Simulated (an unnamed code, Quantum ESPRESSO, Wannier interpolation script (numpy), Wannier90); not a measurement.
# Nb in the unnamed code and in Quantum ESPRESSO with Wannier90, part 2 of 2

The same cell of Nb goes through two programs. Which numbers are robust?

unnamed code, and Quantum ESPRESSO with Wannier90; PBE, plane waves, spinors with spin–orbit coupling; Wannier interpolation.

So far. Step 4 (Interpolation on dense meshes): On the meshes from coarse to fine the spin Hall component z:xy at 100 K reads -75, -74 and -74 (hbar/e) S/cm. The last step changes it by under 1 %, so at the Fermi energy the sum has settled for this model. Step 5 (The state with spin–orbit coupling, Quantum ESPRESSO): The run, held to time reversal, converged; its Fermi energy lies at 17.53 eV on this program's zero.

The database entry behind the starting cell differs from later determinations by our own check (about 0.8 % long, hydrogen-cycled sample), so it need not match the best structure at ambient conditions.

## Step 9: Interpolation on dense meshes

Level of this step: Wannier interpolation of PBE plane-wave DFT on spinors with spin-orbit coupling, PseudoDojo norm-conserving fully relativistic potentials; rigid bands, intrinsic parts (Wannier interpolation script (numpy)).

The same sums are made on Wannier90's model.

A script takes Wannier90's subspace and gauge as they are, with no iterations of its own, and reads the exact spin matrices. Pairs of states closer than 0.02 eV are damped in the spin and orbital sums (the key broadening serves the optics alone). Meshes are rounded to multiples of the Wannier mesh, and the results are averaged over the point group, which imposes its zeros and equalities. 

The input, berry.in:

```
seed = w
model = wannier90
reduce_mesh = true
fermi_energy = 17.52648
temperature = 100
threads = 2
electrons = 5
meshes = 42 42 42  90 90 90  132 132 132
outer_window = 11.46 55.27
frozen_window = 11.46 20.53
broadening = 0.05
```

Started as:

```
python berry.py berry.in
```

The program printed:

```text
Wannier interpolation of Berry-phase quantities

 bands 38, functions 18, k-points 216 (6 6 6), neighbours 12
 states in the outer window: 30 to 36; frozen: 4 to 10
 subspace: Omega_I = 18.2897 A^2 [...]; least singular value of the projections 4.42e-02; [...]; share on the trial orbitals 0.9694
 total spread 30.9512 A^2
   n      centre (A)                     spread (A^2)
   1    0.0000    0.0000    0.0000     2.3779
   2    0.0000    0.0000    0.0000     2.3779
   3    0.0000    0.0000    0.0000     2.5068
   4    0.0000    0.0000    0.0000     2.5068
   5    0.0000    0.0000    0.0000     2.5068
   6    0.0000    0.0000    0.0000     2.5068
[...]
sums are averaged over 96 operations of the point group (48 with time reversal)
 Fermi level of the model for 5 electrons at 100 K: 17.5204 eV (-6 meV from the typed one)
 model ready after 7 s

 anomalous Hall conductivity at the Fermi level (S/cm)
   mesh            T = 0: yz          zx          xy    |  T: yz          zx          xy       seconds   points summed
   42   42   42          0.0         0.0         0.0  |         0.0         0.0         0.0      22.0     74088
   90   90   90          0.0         0.0         0.0  |         0.0         0.0         0.0       7.4     25920
  132  132  132          0.0         0.0         0.0  |         0.0         0.0         0.0      19.9     70848
 mesh 42 42 42: spin Hall z:xy x:yz y:zx     -72.0     -72.0     -72.0; orbital    4418.2    4418.2    4418.2; Nernst   0.000   0.000   0.000
 mesh 90 90 90: spin Hall z:xy x:yz y:zx     -70.9     -70.9     -70.9; orbital    4412.6    4412.6    4412.6; Nernst   0.000   0.000   0.000
 mesh 132 132 132: spin Hall z:xy x:yz y:zx     -71.0     -71.0     -71.0; orbital    4413.9    4413.9    4413.9; Nernst   0.000   0.000   0.000
 largest part removed by the averaging on the shifted mesh 42 42 42 (noise of model and mesh): ahc 0, shc 18, ohc 86

 at the Fermi level, T = 100 K: states below 5.001, density of states 1.503 /eV a cell
[...]
plasma energies xx yy zz (eV):    8.951    8.951    8.951
[...]
spin Hall conductivity ((hbar/e) S/cm); rows current, columns field
   x         0.0        0.0        0.0
             0.0        0.0      -71.0
             0.0       71.0        0.0
   y         0.0        0.0       71.0
             0.0        0.0        0.0
           -71.0        0.0        0.0
   z         0.0      -71.0        0.0
            71.0        0.0        0.0
             0.0        0.0        0.0
 orbital (atom-centred) Hall conductivity ((hbar/e) S/cm); rows current, columns field
   x         0.0        0.0        0.0
             0.0        0.0     4413.9
             0.0    -4413.9        0.0
   y         0.0        0.0    -4413.9
             0.0        0.0        0.0
          4413.9        0.0        0.0
   z         0.0     4413.9        0.0
         -4413.9        0.0        0.0
             0.0        0.0        0.0
[...]
done after 56 s
```

The job ended after 57 s (2 threads of Arm Neoverse V1, shared host; peak memory 0.33 GiB; 1.8 min of CPU time).

The model follows the run's bands within 1.5 eV of the Fermi energy to 18 meV r.m.s. and 63 meV at worst, inside the 50 and 400 meV that were set as limits.

On the meshes from coarse to fine the spin Hall component z:xy at 100 K reads -72, -71 and -71 (hbar/e) S/cm. The last step changes it by under 1 %, so at the Fermi energy the sum has settled for this model.

## Step 10: The two chains compared

Potentials: norm-conserving in the unnamed code, norm-conserving in Quantum ESPRESSO (the same PseudoDojo files). Cutoffs 890 and 952.4 eV, self-consistent meshes 9×9×9 and 9×9×9, smearing 0.05 and 0.05 eV.

```
                                              quantity  unnamed  Quantum ESPRESSO
                spin Hall conductivity ((hbar/e) S/cm)      -74               -71
miss along the path near the Fermi energy, r.m.s. (eV)  0.01242            0.0175
```

The runs together, line z:xy. Table of spin Hall conductivity, z:xy by shift of the Fermi energy, zero at the neutral filling; values in (hbar/e) S/cm:

```
shift of the Fermi energy (eV)  unnamed  Quantum ESPRESSO
                         -1.50     487               549
                         -1.40     236               173
                         -1.35     144              96.5
                         -1.25    -1.4               -23
                         -1.20   -51.8             -50.9
                         -1.10    -115              -136
                         -1.00    -202              -226
                         -0.95    -269              -269
                         -0.85    -353              -341
                         -0.75    -415              -399
                         -0.70    -366              -341
                         -0.60    -299              -310
                         -0.55    -485              -515
                         -0.45    -494              -471
                         -0.35    -194              -194
                         -0.30    -146              -145
                         -0.20   -91.6             -88.5
                         -0.10   -72.9             -70.8
                         -0.05   -71.1             -68.3
                          0.00   -73.8               -71
                          0.05   -81.3             -78.2
                          0.10     -96             -92.4
                          0.20    -165              -161
                          0.30    -300              -311
                          0.35    -292              -317
                          0.45    -356              -362
                          0.55    -391              -396
                          0.60    -379              -382
                          0.70    -350              -352
                          0.75    -339              -341
                          0.85    -321              -323
                          0.95    -309              -311
                          1.00    -305              -306
                          1.10    -295              -295
                          1.20    -279              -278
                          1.25    -271              -271
                          1.35    -263              -263
                          1.40    -261              -260
                          1.50    -254              -254
```

## Step 11: A check by hand

The volume an atom is 18.43 Å³, and its cube root, d = 2.64 Å, serves as a length scale. One conductance quantum over that length gives (e²/h)/d = 3.874×10⁻⁵ S / 2.64×10⁻⁸ cm = 1467 S/cm. The computed -71 (ħ/e) × S/cm is -0.05 of that. For a sample with a resistivity of 50 μΩ cm (σ = 2×10⁴ S/cm, a value assumed for the example) the spin Hall angle, θ = (2e/ħ) σ_s/σ, would be 2 × -71/20000 = -0.71 %; authors who leave out the factor 2 quote half of that.

## Step 12: Summary of results

```
spin Hall conductivity, unnamed          : -74 (hbar/e) S/cm
spin Hall conductivity, Quantum ESPRESSO : -71 (hbar/e) S/cm
```

The spin Hall conductivities, -74 and -71, differ by 4.1 % of the larger. Over the scan the two curves (z:xy) lie furthest apart at a shift of -1.40 eV (236 against 173), which is 8.3 % of the larger curve's peak. Both models are summed by one script on like meshes, so this tests the states and the Wannier functions, not the sum. The spin operators differ too: projected for the unnamed code, exact for Quantum ESPRESSO. postw90, at 0 K, on coarse meshes and at the typed Fermi energy, gives a spin Hall component z:xy of -65 on 24×24×24; sums at 0 K on such meshes scatter, so these are rough checks. The orbital Hall values in the logs, 4165 and 4414, use the same shells but different trial orbitals. Only the intrinsic part is computed; wherever there are carriers, scattering adds side-jump and skew parts of either sign.

[Logs and program files are shortened in this print: banners, set-up blocks, solver, clock and traceback lines can be left out without a mark of their own.]

[Logs are printed without paths, hosts, clocks, repeated set-up lines and the standing remarks that a program may print on its own settings, such as how far it seeks lower states.]

[Hosts, paths, dates, database ids (printed as entryN), source tags and the programs' standing remarks are cut or masked in the printed files.]

[Where a cell is said to come from a database of computed structures, the database is the Materials Project.]

[Lattice constants of own cells that a recipe calls measured were typed without a cited source.]

[This study's Quantum ESPRESSO runs used version 7.5.]
